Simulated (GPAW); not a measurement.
# Monolayer T-PtSe2, strain -4 %: surface electronic structure, part 2 of 3

Aim: the bands that angle-resolved photoemission would see on monolayer T-PtSe2, strain -4 %, and the vacuum level. Spin–orbit coupling is left out of the bands unless a step names it.

GPAW 26.7.0; DFT, PBEsol, PAW datasets of GPAW, plane waves, scalar-relativistic.

So far, gap on the k-mesh (eV): step 2 (relaxing the atoms) 1.44.

### 3. Layer-resolved bands, DOS and potential

The main run: bands along the zone's path, the DOS and the planar potential.

Contents of run.py:

```python
import json
import numpy as np
from ase import Atoms
from ase.parallel import paropen
from gpaw import GPAW, PW, FermiDirac, Mixer, MixerDif, setup_paths

setup_paths.insert(0, '.')
atoms = Atoms(['Se', 'Pt', 'Se'],
              cell=[[3.57504, 0.0, 0.0], [-1.78752, 3.096075, 0.0], [0.0, 0.0, 17.531]],
              scaled_positions=[[0.333332, 0.666664, 0.578172], [-0.0, 0.0, 0.5], [0.666668, 0.333336, 0.421828]],
              pbc=(True, True, True))
params = dict(mode=PW(420),
              xc='PBEsol',
              kpts={'size': (12, 12, 1), 'gamma': True},
              occupations=FermiDirac(0.02),
              nbands=-8,
              maxiter=200,
              txt='gs.txt',
              mixer=Mixer(0.05, 8, 80))
atoms.calc = calc = GPAW(**params)
atoms.get_potential_energy()
ef = calc.get_fermi_level()
nk, ns = len(calc.get_ibz_k_points()), calc.get_number_of_spins()
out = dict(free=atoms.get_potential_energy(force_consistent=True), ef=ef, nel=calc.get_number_of_electrons(), cell=atoms.cell[:], frac=atoms.get_scaled_positions(wrap=False),
           eig=[[calc.get_eigenvalues(k, s) for k in range(nk)] for s in range(ns)], forces=atoms.get_forces(apply_constraint=False))
out['v'] = calc.get_electrostatic_potential().mean(axis=(0, 1))
out['site_potential'] = calc.get_atomic_electrostatic_potentials()
dos = calc.dos(shift_fermi_level=False)
e = ef + np.arange(-30, 12, 0.05)
out['e'], out['dos'] = e - ef, dos.raw_dos(e, width=0.12)
kpts = [[0.333333, 0.333333, 0.0], [0.316667, 0.316667, 0.0], [0.3, 0.3, 0.0], [0.283333, 0.283333, 0.0], ..., [0.35, 0.3, 0.0]]  # list cut here
bands = calc.fixed_density(kpts=kpts, symmetry='off', txt='bands.txt', convergence={'bands': -2})
out['band_e'] = [[bands.get_eigenvalues(k, s) for k in range(len(kpts))] for s in range(ns)]
bands.write('bands.gpw', mode='all')
with paropen('out.json', 'w') as f:
    json.dump(out, f, default=lambda a: a.tolist())
```

The run is started by

```bash
$ gpaw-setup -f PBEsol Se > setup.log
$ gpaw-setup -f PBEsol Pt > setup.log
$ OMP_NUM_THREADS=1 mpirun -n 2 gpaw python run.py > run.log
```

Numbers of over 12 decimals in the logs are rounded to 6 here.

Log:

```text
__  _  _
 | _ |_)|_||  |
 |__||  | ||/\| - 26.7.0

units:  Angstrom and eV
cores:  2
OpenMP: True

Versions:

Paths:
        _gpaw.cpython-312-x86_64-linux-gnu.so

Git-hashes:

OMP_NUM_THREADS: 1

Environment variables:
  GPAW_CPUPY:          False
  GPAW_DEBUG:          False
  GPAW_MPI_BACKEND:    cgpaw
  GPAW_MPI_OPTIONS:    None
  GPAW_NO_C_EXTENSION: False
  GPAW_NO_GPU_MPI:     False
  GPAW_TRACE:          False
  GPAW_USE_GPUS:       False

Input parameters:
  mode=PW(ecut=420.0),
  kpts=MonkhorstPack(size=(12, 12, 1), gamma=True),
  maxiter=200,
  mixer=Pulay(name='pulay', nmaxold=8, beta=0.05, weight=80, sigma=0.015, g_ss=None),
  nbands=-8,
  occupations=Occupations(name='fermi-dirac', width=0.02, fixmagmom=False),
  xc=XC(name='PBEsol')

Diagonalizing LCAO Hamiltonian
Converting LCAO to pw mode

         Se

       Pt
            Se

Atoms  # Å, Bohr magnetons
|   | symbol |         x |        y |         z |    initial magnetic moments |
|---|--------|-----------|----------|-----------|-----------------------------|
| 0 |     Se | -0.000000 | 2.064042 | 10.135933 | ( 0.0000,  0.0000,  0.0000) |
| 1 |     Pt |  0.000000 | 0.000000 |  8.765500 | ( 0.0000,  0.0000,  0.0000) |
| 2 |     Se |  1.787520 | 1.032033 |  7.395067 | ( 0.0000,  0.0000,  0.0000) |

Unit cell  # Å
| periodic |         x |        y |         z |   lengths |     angles |
|----------|-----------|----------|-----------|-----------|------------|
|      yes |  3.575040 | 0.000000 |  0.000000 |  3.575040 |  90.000000 |
|      yes | -1.787520 | 3.096075 |  0.000000 |  3.575040 |  90.000000 |
|      yes |  0.000000 | 0.000000 | 17.531000 | 17.531000 | 120.000004 |

Number of symmetries: 4
Symmetry operations  # r_c * U_cc + t_c -> r_c
|   | kind |            matrix            |
|---|------|------------------------------|
| 0 |  E   |  1, 0, 0,  0, 1, 0,  0, 0, 1 |
| 1 |  C2  |  1, 0, 0, -1,-1, 0,  0, 0,-1 |
| 2 |  σ   | -1, 0, 0,  1, 1, 0,  0, 0, 1 |
| 3 |  i   | -1, 0, 0,  0,-1, 0,  0, 0,-1 |

BZ-sampling:
  Number of BZ points: 144
  Number of IBZ points: 43

  Monkhorst-Pack size: [12, 12, 1]
  Monkhorst-Pack shift: [0.041667, 0.041667, 0.0]

K-points  # in reciprocal-cell coordinates
|     |                                coordinates |     weight |
|-----|--------------------------------------------|------------|
|   0 | ( -0.00000000,  -0.00000000,   0.00000000) | 0.00694444 |
|   1 | ( -0.00000000,   0.08333333,   0.00000000) | 0.01388889 |
|   2 | ( -0.00000000,   0.16666667,   0.00000000) | 0.01388889 |
|   3 | ( -0.00000000,   0.25000000,   0.00000000) | 0.01388889 |
|   4 | ( -0.00000000,   0.33333333,   0.00000000) | 0.01388889 |
|   5 | ( -0.00000000,   0.41666667,   0.00000000) | 0.01388889 |
|   6 | ( -0.00000000,   0.50000000,   0.00000000) | 0.00694444 |
|   7 | (  0.08333333,  -0.00000000,   0.00000000) | 0.02777778 |
|   8 | (  0.08333333,   0.08333333,   0.00000000) | 0.02777778 |
|   9 | (  0.08333333,   0.16666667,   0.00000000) | 0.02777778 |
| ... |                                            |            |
|  42 | (  0.50000000,   0.50000000,   0.00000000) | 0.01388889 |

Plane wave coefficients: 3830
Cutoff: 420.0 eV

Spin-components: 1 (collinear spins)
Bands:           22
Projectors:      16
Spin-degeneracy: 2
Datatype:        complex128

  Storage: CPU
  Wave functions: 56_563_232 bytes (28_281_616 per core)
  Projectors: 59_134_288 bytes (29_567_144 per core)

Parallelization:
  kpt:    2
  domain: 1
  band:   1

Density:
  Valence electrons: 28.0
  Components: 1
  Grid points: [18 18 84]
  Charge: 0.0  # |e|

Potential:
  Grid points: [18 18 84]

species:
  Se:
    name:    Selenium
    Z:       34.0
    valence: 6
    core:    28
    charge:  0.0  # [|e|]
    compensation charges:
      type: gauss
      rc: 0.27  # [Å]
      lmax: 2
    cutoffs:
      filter: 1.77  # [Å]
      core: 2.67  # [Å]
    projectors
    | kind |    occ | energy [eV] | rcut [Å] |
    |------|--------|-------------|----------|
    |   4s |  2.000 |     -17.281 |    0.847 |
    |   4p |  4.000 |      -6.511 |    1.005 |
    |    s |        |       9.930 |    0.847 |
    |    p |        |      20.700 |    1.005 |
    |    d |        |       0.000 |    0.847 |

    Using partial waves for Se as LCAO basis

  Pt:
    name:    Platinum
    Z:       78.0
    valence: 16
    core:    62
    charge:  0.0  # [|e|]
    compensation charges:
      type: gauss
      rc: 0.41  # [Å]
      lmax: 2
    cutoffs:
      filter: 2.26  # [Å]
      core: 2.26  # [Å]
    projectors
    | kind |    occ | energy [eV] | rcut [Å] |
    |------|--------|-------------|----------|
    |   6s |  1.000 |      -5.666 |    1.307 |
    |   5p |  6.000 |     -56.073 |    1.371 |
    |   6p |  0.000 |      -0.783 |    1.371 |
    |   5d |  9.000 |      -6.179 |    1.307 |
    |    s |        |      21.545 |    1.307 |
    |    d |        |      21.032 |    1.307 |

    Using partial waves for Pt as LCAO basis

Reference energy: -632352.254211  # eV

eigensolver:
  PPCG
  Converge bands: occupied
  niter=2

density mixing:
  Pulay-Mixer
  Linear mixing parameters: 0.05
  Old densities: 8
  Fourier metric: weight=80, sigma=0.015

occupation numbers:
  Fermi-Dirac:
    width: 0.0200  # eV

poisson solver:
  ecut: 3360.0  # eV

xc functional:
  name: PBEsol with 2 nearest neighbor stencil

Initialization done in: 2.496 s

convergence criteria:
- Maximum [total energy] change in last 3 cyles: 0.0005 eV / valence electron
- Maximum integral of absolute [dens]ity change: 0.0001 electrons / valence electron
- Maximum integral of absolute [eigenst]ate change: 4e-08 eV^2 / valence electron
maximum number of iterations: 200

SCF iterations
|iter     |     time |      energy | eigst |  dens |
|---------|----------|-------------|-------|-------|
|iter:   1|          |  -16.958117 | +0.16 |       |
|iter:   2|          |  -16.610930 | -1.53 | -1.11 |
|iter:   3|          |  -16.068802 | -1.24 | -1.18 |
|iter:   4|          |  -15.973484 | -2.42 | -1.43 |
|iter:   5|          |  -15.955755 | -3.18 | -1.69 |
|iter:   6|          |  -15.939235 | -2.90 | -1.90 |
|iter:   7|          |  -15.938964 | -3.90 | -2.67 |
|iter:   8|          |  -15.939020c| -4.29 | -2.81 |
|iter:   9|          |  -15.939044c| -4.78 | -3.27 |
|iter:  10|          |  -15.939065c| -5.38 | -3.56 |
|iter:  11|          |  -15.939076c| -5.59 | -3.85 |
|iter:  12|          |  -15.939076c| -6.50 | -4.47c|
|iter:  13|          |  -15.939078c| -6.30 | -4.42c|
|iter:  14|          |  -15.939078c| -7.29 | -5.07c|
|iter:  15|          |  -15.939078c| -7.53c| -5.05c|

Converged in 15 steps
SCF loop duration: 35.109 s (2.341 s/step)
Energy contributions relative to reference atoms: (reference = -632352.254211)

Energy contributions:
  Kinetic:           9.822755
  Coulomb:         -10.976872
  Zero:             -0.641730
  External:          0.000000
  Xc:              -14.143231
  Entropy:          -0.000000
  Spinorbit:         0.000000
  ----------------------------
  Free energy:     -15.939078
  Extrapolated:    -15.939078

dipole moment: (-6.178633, -10.701705, 0.000133)  # |e|*Ang

Fermi level: -0.905
Eigenvalues  # (at kpt = [-0.000, -0.000, 0.000])
| band index |      eig [eV] | occ [0-2] |
|------------|---------------|-----------|
|          0 |       -54.548 |     2.000 |
|        ... |               |           |
|          6 |        -6.848 |     2.000 |
|          7 |        -6.848 |     2.000 |
|          8 |        -4.696 |     2.000 |
|          9 |        -4.696 |     2.000 |
|         10 |        -3.136 |     2.000 |
|         11 |        -2.558 |     2.000 |
|         12 |        -1.391 |     2.000 |
|         13 |        -1.391 |     2.000 |
|         14 |         1.564 |     0.000 |
|         15 |         1.564 |     0.000 |
|         16 |         3.043 |     0.000 |
|         17 |         3.708 |     0.000 |
|         18 |         4.132 |     0.000 |
|         19 |         4.138 |     0.000 |
|         20 |         5.641 |     0.000 |
|         21 |         6.097 |     0.000 |

Gap: 1.134 eV
Transition (v -> c):
  (s=0, k=1, n=13, [-0.00, 0.08, 0.00]) -> (s=0, k=25, n=14, [0.25, 0.50, 0.00])
Direct/indirect transitions are different
Direct gap: 1.526 eV
Transition at: (s=0, k=14, n=13, [0.17, -0.00, 0.00])

Forces  # eV/Ang
|       x |        y |        z |
|---------|----------|----------|
| 0.00000 | -0.00003 |  0.01689 |  # Se   0
| 0.00000 |  0.00000 |  0.00000 |  # Pt   1
| 0.00000 |  0.00003 | -0.01689 |  # Se   2

Force computation time: 0.163  # s
```

Run time: 84 s. Hardware: 2 MPI ranks of Intel Xeon at 2.80GHz (Skylake/Cascade Lake), shared host.

Numbers from this step:

| Quantity | Value |
| --- | --- |
| free energy | -15.94 eV |
| Fermi energy | -0.9051 eV |
| gap on the k-mesh | 1.134 eV |
| ionisation potential, upper face | 5.415 eV |
| upper vacuum level less the lowest empty level (Kohn–Sham affinity) | 4.280 eV |
| ionisation potential, lower face | 5.415 eV |

A(k,E), total over k along the path and E. Zero: valence-band maximum.

Ten even steps from '_' (0.03 eV⁻¹) to '@' (3.56 eV⁻¹), each cell a mean:
```
________________..==============::__..--::______..--::______
____________________..--====::__________::--------__________
____________________________________________________________
______________________..--::________________________________
__________________::==**++**++==------------==++--..________
__::--------..::==----______--::__......--==----==**==--::__
##==......::****==::__________::--..::--..__________--==++##
__..------::____________________..--::__________________..__
____________________............____________________________
________..::--==**##############**==::______________________
..::------::++%%**++--......::==**%%####--____________......
##++::..--++==..____::======::______----**##::__::==**######
__..::====--______..--======--::______::--::##@@##==::..____
..--**##++==--------..________::------::==##%%%%%%##++==::..
##++::______....__....--==--::......::==++++========--++**##
--::..________::**####++==++**##++==--::..________::==::::--
****##########**::______________----....::--------==++##****
__..--++++++--..__________________::++++----++**++======..__
####++====**%%@@@@%%############%%%%######++============**##
**++======--::----++++++++++++++==----==::____________::==**
____..__________________________________::--::....------..__
____________________________________________..::::..________
```
Columns: k along the path (Å⁻¹) from 0 to 2.77; rows upwards: E (eV) from -7.22 to 5.20.

A(k,E), top over k along the path and E. Zero: valence-band maximum.

Ten even steps from '_' (0.004 eV⁻¹) to '@' (0.491 eV⁻¹), each cell a mean:
```
________________--%%@@%%%%%%@@@@++..::==::______..==::______
____________________--%%%%%%==..________::==++++==..________
____________________________________________________________
______________________..::..________________________________
__________________::--++==++==--::::::::----==++==..________
__::======--....----::______::..__......==++====++##++==::__
%%++::....::++++--::__________::::..--==::__________--==**%%
__..--==--::____________________..--::__________________..__
____________________________________________________________
________..::--====++====--====++==--..______________________
..::------::++%%%%##++......==##%%@@##**::______________....
**++::..--====..__..--**##**--..__..----==++::__..--++******
____::--==::______..--======--..______::--..++####++::..____
__..::--::....::::::__________::::::....--**++--::::....____
::::..______________________________....::..::::--::..::::::
--::..__________..________________________________..--..::--
******++==--::..________________________::::::::::--==******
____..::----::____________________..::--::::--==----::..____
::::......::==++++--..........::====--::::::..____........::
..................--==========--::........______________....
__________________________________________..________....____
____________________________________________________________
```
Columns: k along the path (Å⁻¹) from 0 to 2.77; rows upwards: E (eV) from -7.22 to 5.20.

A(k,E), middle over k along the path and E. Zero: valence-band maximum.

Ten even steps from '0' (0.00 eV⁻¹) to '9' (1.80 eV⁻¹), each cell a mean:
```
000000000000100000021000011000
000000000000000000001222100000
000000000000000000000000000000
000000000000000000000000000000
000000000011111000000011100000
011111001000000000001211122110
320000221000000010110000001123
001110000000000001100000000000
000000000000000000000000000000
000001112211111221100000000000
112211232210001123331000000011
642123100001111000113410124556
002321000011111000011146432000
136764321100000111112589986421
531000000024442101135543332345
221000015776667754431000012122
555544542000000022002221123555
001344210000000001332233333210
443334688777777788654332222244
322232223455555533332000000123
000000000000000000001211112200
000000000000000000000011100000
```
Columns: k along the path (Å⁻¹) from 0 to 2.77; rows upwards: E (eV) from -7.22 to 5.20.

Peaks of A(k,E) at the labelled points: for each region the eleven nearest the zero at most, each over 6 % of that point's highest, and the highest may be left out; weight and spread sum the levels within three half widths or 0.3 eV, so near peaks share levels. Peaks of the spectral function, the first 40 of 70 rows:

| point | weight on | E (eV) | A (1/eV) | weight near the peak | rms spread of levels (eV) |
| --- | --- | --- | --- | --- | --- |
| K | total | -5.74 | 4.149 | 3 | 0.116 |
| K | total | -5.52 | 6.836 | 3 | 0.116 |
| K | total | -3.92 | 6.459 | 2 | 0 |
| K | total | -2.84 | 6.017 | 2 | 0.026 |
| K | total | -1.18 | 6.36 | 2 | 0 |
| K | total | 1.56 | 6.353 | 2 | 0 |
| K | top | -5.74 | 0.177 | 0.119 | 0.118 |
| K | top | -5.52 | 0.264 | 0.119 | 0.118 |
| K | top | -3.92 | 0.943 | 0.295 | 0 |
| K | top | -2.88 | 0.313 | 0.096 | 0.01 |
| K | top | -1.18 | 0.779 | 0.246 | 0 |
| K | top | 1.56 | 1.018 | 0.321 | 0 |
| K | middle | -5.74 | 1.084 | 0.88 | 0.109 |
| K | middle | -5.52 | 2.15 | 0.88 | 0.109 |
| K | middle | -3.92 | 2.97 | 0.923 | 0 |
| K | middle | -2.82 | 2.364 | 0.746 | 0.015 |
| K | middle | -1.18 | 2.636 | 0.83 | 0 |
| K | middle | 1.56 | 1.496 | 0.47 | 0 |
| Γ | total | -5.86 | 3.575 | 1 | 0 |
| Γ | total | -5.46 | 6.573 | 2 | 0 |
| Γ | total | -3.32 | 6.364 | 2 | 0 |
| Γ | total | -1.76 | 3.306 | 1 | 0 |
| Γ | total | -1.18 | 3.335 | 1 | 0 |
| Γ | total | 0 | 6.4 | 2 | 0 |
| Γ | total | 2.94 | 6.362 | 2 | 0 |
| Γ | total | 4.42 | 3.318 | 1 | 0 |
| Γ | total | 5.1 | 3.599 | 1 | 0 |
| Γ | top | -5.86 | 0.482 | 0.15 | 0 |
| Γ | top | -5.48 | 0.118 | 0.028 | 0 |
| Γ | top | -1.76 | 0.528 | 0.16 | 0 |
| Γ | top | -1.18 | 0.78 | 0.24 | 0 |
| Γ | top | 0 | 0.459 | 0.142 | 0 |
| Γ | top | 2.94 | 0.697 | 0.218 | 0 |
| Γ | top | 4.42 | 0.96 | 0.295 | 0 |
| Γ | top | 5.1 | 0.856 | 0.251 | 0 |
| Γ | middle | -5.86 | 1.64 | 0.448 | 0 |
| Γ | middle | -5.46 | 3.584 | 1.097 | 0 |
| Γ | middle | -3.32 | 3.938 | 1.242 | 0 |
| Γ | middle | -1.76 | 0.515 | 0.15 | 0 |
| Γ | middle | -1.18 | 0.745 | 0.226 | 0 |

[end of part 2 of 3]

[Logs are printed without paths, hosts, clocks, repeated set-up lines and the standing remarks that a program may print on its own settings, such as how far it seeks lower states.]

[Hosts, paths, dates, database ids (printed as entryN), source tags and the programs' standing remarks are cut or masked in the printed files.]

[Maps of the electrostatic potential energy from the unnamed code leave out the sawtooth potential of an applied field or a dipole correction, so their vacuum need not be flat; work functions include it.]
